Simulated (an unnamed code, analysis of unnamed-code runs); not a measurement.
## A defect in a sheet: Si_P in monolayer P

We look for the structure, spin, formation energy and gap states of neutral Si_P in monolayer P. Model: a cell of 48 host atoms with 1 P taken out and 1 Si put in.

Program: the unnamed code. Level of theory: plane-wave PAW DFT, LDA; supercells relaxed in a periodic cell with vacuum, the primitive cell and the final single points with the Coulomb interaction cut along the normal. Results are calculated unless marked as measured.

### 1. Starting point

The cell holds 48 atoms: 47 P and 1 Si. Its edges and angles: a = 13.094 Å, b = 13.061 Å, c = 31.000 Å, α = 90.0°, β = 90.0°, γ = 90.0°. It derives from P (P monolayer (from Cmce)), repeated 4×3×1. Vacuum lies along c. Nearest the centre at fractional (0.500, 0.387, 0.466): Si30 at 0.00 Å, P20 at 2.20 Å, P32 at 2.20 Å, P29 at 2.23 Å, P18 at 3.27 Å, P42 at 3.27 Å, P28 at 3.31 Å, P16 at 3.31 Å.

Structure file:

```xyz
48
Lattice="13.0938 0.0000 0.0000 0.0000 13.0613 0.0000 0.0000 0.0000 31.0000" Properties=species:S:1:pos:R:3
P     0.0000    0.0003   16.5565
P     0.0000    0.7022   14.4435
P     1.6367    2.8791   16.5565
P     1.6367    2.1772   14.4435
P     0.0000    4.3541   16.5565
P     0.0000    5.0559   14.4435
P     1.6367    7.2328   16.5565
P     1.6367    6.5310   14.4435
P     0.0000    8.7079   16.5565
P     0.0000    9.4097   14.4435
P     1.6367   11.5866   16.5565
P     1.6367   10.8847   14.4435
P     3.2734    0.0003   16.5565
P     3.2734    0.7022   14.4435
P     4.9102    2.8791   16.5565
P     4.9102    2.1772   14.4435
P     3.2734    4.3541   16.5565
P     3.2734    5.0559   14.4435
P     4.9102    7.2328   16.5565
P     4.9102    6.5310   14.4435
P     3.2734    8.7079   16.5565
P     3.2734    9.4097   14.4435
P     4.9102   11.5866   16.5565
P     4.9102   10.8847   14.4435
P     6.5469    0.0003   16.5565
P     6.5469    0.7022   14.4435
P     8.1836    2.8791   16.5565
P     8.1836    2.1772   14.4435
P     6.5469    4.3541   16.5565
Si    6.5469    5.0559   14.4435
P     8.1836    7.2328   16.5565
P     8.1836    6.5310   14.4435
P     6.5469    8.7079   16.5565
P     6.5469    9.4097   14.4435
P     8.1836   11.5866   16.5565
P     8.1836   10.8847   14.4435
P     9.8203    0.0003   16.5565
P     9.8203    0.7022   14.4435
P    11.4570    2.8791   16.5565
P    11.4570    2.1772   14.4435
P     9.8203    4.3541   16.5565
P     9.8203    5.0559   14.4435
P    11.4570    7.2328   16.5565
P    11.4570    6.5310   14.4435
P     9.8203    8.7079   16.5565
P     9.8203    9.4097   14.4435
P    11.4570   11.5866   16.5565
P    11.4570   10.8847   14.4435
```

The cell's shortest repeat is 13.1 Å.

### 2. The perfect sheet

One layer is cut from the bulk crystal and relaxed, atoms and in-plane cell, with the Coulomb interaction cut along the normal so that the layer doesn't feel its images.

The input, cell/input.yaml:

```yaml
crystal:
  lattice:
    - [3.3164, 0.0, 0.0]
    - [0.0, 4.3793, 0.0]
    - [0.0, 0.0, 26.130768]
  atoms:
    - { symbol: P, position: [0.0, 0.0, 0.5407712] }
    - { symbol: P, position: [0.0, 0.16136, 0.4592288] }
    - { symbol: P, position: [0.5, 0.66136, 0.5407712] }
    - { symbol: P, position: [0.5, 0.5, 0.4592288] }
  periodic: [true, true, false]
basis:
  ecutwfc: 420
  xc_grid: 2
hamiltonian:
  xc: lda
kpoints:
  mp_grid: { grid: [10, 8, 1] }
scf:
  occupations: { method: fermi_dirac, width: 0.02 }
  max_iter: 60
relax:
  f_tol: 0.005
  max_steps: 60
  cell: {}
output:
  forces: true
checkpoint:
  write: "../cell.run"
  compress: false
  write_wavefunctions: false
  write_every: 100000
```

Started as:

```
> dft run input.yaml --threads 4 --pin off --max-ram 10362MiB --backend cpu --events-out ev --progress --plain --runs-dir out
```

Numbers of over 12 decimals in the logs are rounded to 6 here.

Log:

```text
[... repeated set-up lines and file paths are left out, and long positions are rounded to six places ...]
Warning: crystal.periodic: the lattice vector that does not repeat stood 0.000° off the slab's normal, 26.131 Å along it as the deck builds it. [...]
crystal.periodic: the lattice vector that does not repeat stood 0.000° off the slab's normal, 26.131 Å along it as the deck builds it. [...]
Engine: dft, aarch64-unknown-linux-gnu
Pseudopotentials: kind: paw
Pseudopotential: P, paw, valence charge 5, recommended cutoff 420 eV (normal), P.paw
Functional definition: SPW92
  exchange = slater_x
  correlation = pw_c
Crystal: 4 atoms, lattice volume = 407.552 Å³
Basis set: ecut = 420 eV, 8013 PW (Γ), exchange–correlation on 48×60×384 points (8 copies of the dense FFT grid, shifted against one another)
Bands: 14, of which v1, the nominal top of the filled ones, is band 10 counted from 1 (9 counted from 0)
Symmetry: 8 space group operations
Space group: Pmna (ITA 53), of the structure as read, at distance tolerance 7.4e-5 Å
k-points: 30 of 80
Non-local potential: P, projectors of the file, l = 0: 2, l = 1: 2, l = 2: 2
PAW form: soft (Blöchl's): semilocal exchange-correlation on the pseudo side does not see the compensation charge
PAW frozen core: P, regenerated for the run's functional, and the local potential with it (the file was generated under x = pbe(κ = 0.804, μ = 0.219515), c = pbe(β = 0.066725))
PAW one-centre angular grid: P, 110 points (default); XC on 64 Gauss nodes
Initial density: superposition of atomic densities (neutral atoms: chi_scale 0, normalization atom), corrected by the library's trained network
Initial wavefunctions: pseudopotential atomic-orbital guess
Functional: x = slater, c = lda
SCF iter   1: F=—  HF=-2903.456372 eV  |F-HF|=—  |Δ(HF+E_count)|=         —  Δρ=2.03e-3  dr2=1.07e-2  ethr=1.77e-3  ⟨swp⟩=13.4  Hψ=4594  notcnv=0
preconditioner: auto → Resta (q_TF=auto, 1.651 Å⁻¹)  ε∞=1.9  [insulator: Δε(μ)=0.594 eV  Ē_g=8.769 eV  σ=0.020 eV  W_gap=1.00  n_scr=28 (ndim 8)  ℏωp=8.2 eV  f_vac=0.761  D(μ)=0.00/eV (n_scr^D=0)  ε∞_Penn≈1.9  vacuum switching on, ρ_ref=5.6e-3 e/Å³]
SCF iter   2: F=—  HF=-2903.455708 eV  |F-HF|=—  |Δ(HF+E_count)|=   6.64e-4  Δρ=9.80e-4  dr2=2.40e-3  ethr=5.37e-5  ⟨swp⟩=3.4  Hψ=1226  notcnv=0
SCF iter   3: F=—  HF=-2903.455872 eV  |F-HF|=—  |Δ(HF+E_count)|=   1.64e-4  Δρ=8.81e-5  dr2=5.15e-5  ethr=1.20e-5  ⟨swp⟩=2.6  Hψ=753  notcnv=0
SCF iter   4: F=—  HF=-2903.455906 eV  |F-HF|=—  |Δ(HF+E_count)|=   3.43e-5  Δρ=1.99e-5  dr2=2.57e-6  ethr=2.58e-7  ⟨swp⟩=3.5  Hψ=1000  notcnv=0
SCF iter   5: F=—  HF=-2903.455908 eV  |F-HF|=—  |Δ(HF+E_count)|=   2.09e-6  Δρ=6.62e-6  dr2=5.66e-7  ethr=1.28e-8  ⟨swp⟩=2.9  Hψ=858  notcnv=0
SCF iter   6: F=-2903.455908 eV  HF=-2903.455908 eV  |F-HF|=2.45e-8  |Δ(HF+E_count)|=   5.04e-8  Δρ=2.50e-6  dr2=6.15e-8  ethr=5.00e-10  ⟨swp⟩=5.2  Hψ=2470  notcnv=0
SCF 1 converged in 6 iterations: F = -2903.455908 eV  dr2 = 6.15e-8
[...]
relax step   1: F+E_penalty+E_count = -2903.45590823 eV  Δ(F+E_penalty+E_count) = +0.000e0 eV  max|allowed force component| = 1.750e-1 eV/Å  Δτ_max = 0.0000 Å  P = -1.358 N/m  Ω = 407.552 Å³  fix = [c, alpha, beta]  reactions: c +0.000 N/m  (6 SCF iters, dr2 threshold 1.00e-7 eV, accepted)
[...]
relax step   2: F+E_penalty+E_count = -2903.46921130 eV  Δ(F+E_penalty+E_count) = -1.330e-2 eV  max|allowed force component| = 1.467e-1 eV/Å  Δτ_max = 0.0073 Å  P = -0.491 N/m  Ω = 401.183 Å³  energy of the carried Pulay correction = +3.750e-4 eV  fix = [c, alpha, beta]  reactions: c +0.000 N/m  (5 SCF iters, dr2 threshold 4.00e-7 eV, accepted)
[...]
relax step   5: F+E_penalty+E_count = -2903.47208232 eV  Δ(F+E_penalty+E_count) = +4.008e-4 eV  max|allowed force component| = 3.710e-3 eV/Å  Δτ_max = 0.0000 Å  P = +0.004 N/m  Ω = 399.927 Å³  fix = [c, alpha, beta]  reactions: c +0.000 N/m  stress off target by 3.16e-2 N/m on what of the cell is left free  SCF on the basis re-selected at this cell (its energy is not comparable with the rows above)  (6 SCF iters)
basis re-selected at this cell: Δ(F+E_penalty+E_count) = +4.008e-4 eV, ΔP = -0.005 N/m vs the last step (what re-selecting the basis moved, of the pressure what is left beyond the Pulay correction that the steps carried, after the strain that the cell walked [...]
SCF converged after 6 iterations
Free energy (F): -2903.472082 eV
Harris-Foulkes:  -2903.472082 eV  (|F-HF|=1.18e-11)
Internal energy: -2903.472082 eV  (E = F + TS)
E sigma→0 (E₀):  -2903.472082 eV
Entropy (-TS):   -0.000000 eV (-0.000 meV/atom)
Fermi energy:    -4.733954 eV
--- Per-component energies (eV) ---
  E_band       = -227.037414
  E_kinetic    = 282.850014
  E_local      = -14560.142688  (includes V_loc(G=0)·N_el)
  E_nonlocal   = 141.375323
  E_hartree    = 7092.422268
  E_xc         = -244.076263
  E_vxc        = -242.695435  (∫ρ·V_xc dr)
  E_paw        = -2160.253984  (= ΣΔE_a)
  E_vpaw       = -33.269268  (= ΣTr[D̂ρ^β])
  E_aug_tail   = 0.000013  (compensation charges beyond the density's cutoff)
  E_ewald      = 6543.883828
  E_core_change = 0.469406  (= ΣΔE_core)
  E_smearing   = -0.000000  (= −TS)
  E_closure    = -0.000000  (closes the sum)
  Σ components = -2903.472082   (vs F -2903.472082, Δ=0.00e0)
--- Forces (eV/Å), atoms counted from 1 ---
  atom   1  P      0.00000000    -0.00370990     0.00132198
  atom   2  P      0.00000000     0.00370990    -0.00132198
  atom   3  P      0.00000000     0.00370990     0.00132198
  atom   4  P      0.00000000    -0.00370990    -0.00132198
  max |Σ_I F_I| component: 1.11e-16 eV/Å
--- 2D stress c σ (N/m, compression-positive) ---
       -0.024366       0.000000       0.000000
        0.000000       0.031561       0.000000
        0.000000       0.000000       0.000000
  P = ½ c Tr σ = 0.0036 N/m
--- Relaxed structure (4 steps of the walk, 4 accepted, 1 SCFs on fresh bases) ---
  F+E_penalty+E_count = -2903.47208232 eV   max|allowed force component| = 3.710e-3 eV/Å   (the final SCF, on the basis selected at the relaxed cell)
  cell:  # Å, volume = 399.9269 Å³
    - [3.273442, 0.0, 0.0]
    - [0.0, 4.353761, 0.0]
    - [0.0, 0.0, 28.061531]
  atoms:
    - { symbol: P, position: [0.0, 7.760143019520036e-5, 0.503245] }
    - { symbol: P, position: [0.0, 0.161282, 0.427950] }
    - { symbol: P, position: [0.5, 0.661282, 0.503245] }
    - { symbol: P, position: [0.5, 0.500078, 0.427950] }
```

Elapsed: 13 s, on 4 threads of Arm Neoverse V1, shared host; peak memory 0.63 GiB; 50 s of CPU time.

The in-plane vectors went from 3.316 and 4.379 Å, as in the bulk, to 3.273 and 4.354 Å; the layer is 2.11 Å thick between its outer atoms.

### 3. Does the sheet stay flat and symmetric?

The defect-free supercell is relaxed from atoms displaced by 0.08 Å at random. A buckling or a charge-density wave of the sheet itself would otherwise be counted to the defect.

The input, pristine.relax/input.yaml:

```yaml
crystal:
  lattice:
    - [13.0937677806, 0.0, 0.0]
    - [0.0, 13.061282921, 0.0]
    - [0.0, 0.0, 14.0]
  atoms:
    - { symbol: P, position: [0.0, 2.58671e-05, 0.5754610752] }
    - { symbol: P, position: [0.0, 0.0537607995, 0.4245389248] }
    - { symbol: P, position: [0.125, 0.2204274662, 0.5754610752] }
    - { symbol: P, position: [0.125, 0.1666925338, 0.4245389248] }
[... 38 atom lines left out ...]
    - { symbol: P, position: [0.875, 0.5537607995, 0.5754610752] }
    - { symbol: P, position: [0.875, 0.5000258671, 0.4245389248] }
    - { symbol: P, position: [0.75, 0.6666925338, 0.5754610752] }
    - { symbol: P, position: [0.75, 0.7204274662, 0.4245389248] }
    - { symbol: P, position: [0.875, 0.8870941329, 0.5754610752] }
    - { symbol: P, position: [0.875, 0.8333592005, 0.4245389248] }
basis:
  ecutwfc: 420
  xc_grid: 2
hamiltonian:
  xc: lda
kpoints:
  mp_grid: { grid: [2, 2, 1] }
scf:
  occupations: { method: fermi_dirac, width: 0.01 }
  max_iter: 60
output:
  forces: true
relax:
  f_tol: 0.015
  max_steps: 100
  random_displacement: { amplitude: 0.08, seed: 6116 }
```

Log:

```text
[...]
Crystal: 48 atoms, lattice volume = 2394.300 Å³
Basis set: ecut = 420 eV, 46779 PW (Γ), exchange–correlation on 180×180×192 points (8 copies of the dense FFT grid, shifted against one another)
Bands: 168, of which v1, the nominal top of the filled ones, is band 120 counted from 1 (119 counted from 0)
Symmetry: 1 space group operations
k-points: 4
[...]
SCF iter   1: F=—  HF=-34839.870577 eV  |F-HF|=—  |Δ(HF+E_count)|=         —  Δρ=2.95e-3  dr2=1.50e-1  ethr=1.77e-3  ⟨swp⟩=8.8  Hψ=4026  notcnv=0  defer=61
[...]
SCF iter   8: F=-34839.862347 eV  HF=-34839.862350 eV  |F-HF|=2.94e-6  |Δ(HF+E_count)|=   1.47e-6  Δρ=5.16e-6  dr2=3.72e-6  ethr=2.34e-9  ⟨swp⟩=5.2  Hψ=2177  notcnv=0
SCF 1 converged in 8 iterations: F = -34839.862347 eV  dr2 = 3.72e-6
[...]
atom  46  P     -0.00075859     0.00179885     0.00104226
  atom  47  P      0.00067893     0.00369935    -0.00474836
  atom  48  P     -0.00194990     0.00188160     0.00190467
  max |Σ_I F_I| component: 3.77e-5 eV/Å
--- Relaxed structure (4 steps of the walk, 4 accepted, 0 SCFs on fresh bases) ---
  F+E_penalty+E_count = -34841.61562181 eV   max|allowed force component| = 7.064e-3 eV/Å
  atoms:
    - { symbol: P, position: [-0.000279, -0.000165, 0.575454] }
    - { symbol: P, position: [-0.000353, 0.053643, 0.424608] }
    - { symbol: P, position: [0.124714, 0.220437, 0.575330] }
    - { symbol: P, position: [0.124717, 0.166522, 0.424530] }
    - { symbol: P, position: [-0.000292, 0.333425, 0.575346] }
    - { symbol: P, position: [-0.000284, 0.386933, 0.424428] }
    - { symbol: P, position: [0.124793, 0.553553, 0.575075] }
    - { symbol: P, position: [0.124795, 0.499805, 0.424261] }
[...]
- { symbol: P, position: [0.749625, 0.666524, 0.575111] }
    - { symbol: P, position: [0.749695, 0.720403, 0.424350] }
    - { symbol: P, position: [0.874802, 0.886762, 0.575356] }
    - { symbol: P, position: [0.874777, 0.833255, 0.424424] }
[key lines of the parts left out:]
SCF converged after 7 iterations
Free energy (F): -34841.615622 eV
Fermi energy:    -0.154790 eV
```

Run time: 1.9 min. Hardware: 4 threads; peak memory 7.6 GiB; 7 min of CPU time.

A first try of the k-points missed the dense mesh's energy by 35 meV an atom, so the mesh was refined. At a 2×2×1 Γ-centred mesh the symmetric supercell lies within 2 meV an atom of the primitive cell's dense mesh.

It returns to the energy of the symmetric cell, so the symmetric sheet is kept as the host.

### 4. Band edges against the vacuum level

With the interaction cut along the normal, the potential far from the sheet is the zero of energy, so band edges and defect states of different cells share one scale, as long as a cell has no dipole along the normal.

The input, host/input.yaml:

```yaml
crystal:
  lattice:
    - [3.2734419452, 0.0, 0.0]
    - [0.0, 4.3537609737, 0.0]
    - [0.0, 0.0, 31.0]
  atoms:
    - { symbol: P, position: [0.0, 7.76014e-05, 0.5340791952] }
    - { symbol: P, position: [0.0, 0.1612823986, 0.4659208048] }
    - { symbol: P, position: [0.5, 0.6612823986, 0.5340791952] }
    - { symbol: P, position: [0.5, 0.5000776014, 0.4659208048] }
  periodic: [true, true, false]
basis:
  ecutwfc: 420
  xc_grid: 2
hamiltonian:
  xc: lda
kpoints:
  mp_grid: { grid: [8, 6, 1] }
  band_path: { path: [VBM, CBM], npoints: 1 }
scf:
  occupations: { method: fixed }
  max_iter: 60
output:
  forces: true
  eigenvalues: true
  write_potential: true
  volumetric_format: npy
```

Log:

```text
[...]
Crystal: 4 atoms, lattice volume = 441.805 Å³
Basis set: ecut = 420 eV, 8631 PW (Γ), exchange–correlation on 48×60×432 points (8 copies of the dense FFT grid, shifted against one another)
Bands: 14, of which v1, the nominal top of the filled ones, is band 10 counted from 1 (9 counted from 0)
Symmetry: 8 space group operations
[...]
k-points: 20 of 48
[...]
SCF iter   1: F=—  HF=-2903.467776 eV  |F-HF|=—  |Δ(HF+E_count)|=         —  Δρ=1.99e-3  dr2=1.12e-2  ethr=1.77e-3  ⟨swp⟩=7.8  Hψ=2135  notcnv=0  defer=38
[...]
SCF iter   6: F=-2903.467958 eV  HF=-2903.467958 eV  |F-HF|=3.35e-8  |Δ(HF+E_count)|=   5.20e-7  Δρ=3.28e-6  dr2=5.67e-8  ethr=5.00e-10  ⟨swp⟩=21.8  Hψ=4251  notcnv=0
SCF 1 converged in 6 iterations: F = -2903.467958 eV  dr2 = 5.67e-8
[...]
NSCF: frozen V_eff on 16 k-points
[...]
SCF converged after 6 iterations
Free energy (F): -2903.467958 eV
[...]
Internal energy: -2903.467958 eV  (E = F + TS)
E sigma→0 (E₀):  -2903.467958 eV
Fermi energy:    -5.021177 eV
[...]
--- Forces (eV/Å), atoms counted from 1 ---
  atom   1  P      0.00000000     0.00418215    -0.01183368
  atom   2  P     -0.00000000    -0.00418215     0.01183368
  atom   3  P     -0.00000000    -0.00418215    -0.01183368
  atom   4  P      0.00000000     0.00418215     0.01183368
  max |Σ_I F_I| component: 2.78e-17 eV/Å
--- Band table (eV; the first three rows and the last of 20) ---
[...]
[... further k-points left out ...]
```

Wall time 6.4 s (4 threads); peak memory 0.62 GiB.

Reading the cycles: dr2 is the Hartree energy of the density residual (eV), the measure of convergence; HF is the Harris–Foulkes estimate of the energy, which meets the free energy F at convergence.

The band edges were searched for over the zone, on the density of this mesh. The valence top lies 5.01 eV and the conduction bottom 4.46 eV below the vacuum level: a gap of 0.55 eV.

[end of part 1 of 2]

[Logs are printed without paths, hosts, clocks, repeated set-up lines and the standing remarks that a program may print on its own settings, such as how far it seeks lower states.]

[Hosts, paths, dates, database ids (printed as entryN), source tags and the programs' standing remarks are cut or masked in the printed files.]

[Maps of the electrostatic potential energy from the unnamed code leave out the sawtooth potential of an applied field or a dipole correction, so their vacuum need not be flat.]
